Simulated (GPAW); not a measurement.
Two runs on BaS (Fm-3m).

```
Ba S
1.0
     0.00000    3.19375    3.19375
     3.19375    0.00000    3.19375
     3.19375    3.19375    0.00000
Ba S
1 1
Direct
  0.00000 0.00000 0.00000
  0.50000 0.50000 0.50000
```

The cell and positions come from the Crystallography Open Database and are kept as given unless a step says otherwise. Spin-orbit coupling is left out unless a run names it.

The first (GPAW, G0W0 on PBE, PAW, 4×4×4 mesh, 357 bands, screening to 180 eV, Godby-Needs plasmon pole) moved the gap on the mesh from 2.13 eV to 3.49 eV.

Q: What gap does the second give (GPAW, G0W0 on PBE, extrapolated in the cutoff, PAW, 4×4×4 mesh, screening to 300 eV, Godby-Needs plasmon pole)?

3.59 eV, that is +0.10 eV from the first. 

These stock PAW sets were not made for GW.

In the G0W0, extrapolated in the cutoff run levels were corrected at 2 k points alone, so a gap called «on the mesh» is the least over those, and an edge elsewhere would be missed.

Wall times in the study that this comes from, which may hold more runs than are used here (GPAW, PBE, BaS, 2 atoms, cutoff 450 eV), all on 4 MPI ranks of Arm Neoverse V1, shared host:

| run | k-mesh | bands | screening cutoff | frequencies | wall time |
| --- | --- | --- | --- | --- | --- |
| SCF | 6×6×6 | – | – | – | 5.8 s |
| states at fixed density | 4×4×4 | 778 | – | – | 14 s |
| G0W0 | 4×4×4 | 357 | 180 eV | plasmon pole | 3.4 min |
| G0W0 | 4×4×4 | – | 300 eV | plasmon pole | 52 min |

Each time is that of one step. Some steps read the files of earlier runs, which need not all be listed here.

[Paths, hosts, dates, memory and timing lines, banners, echoed tables and standing remarks are left out of the program output.]

[Logs are printed without paths, hosts, clocks, repeated set-up lines and the standing remarks that a program may print on its own settings, such as how far it seeks lower states.]

[Runs of the session that timed out or met a known fault of the program may be left out.]

[Hosts, paths, dates, database ids (printed as entryN), source tags and the programs' standing remarks are cut or masked in the printed files.]
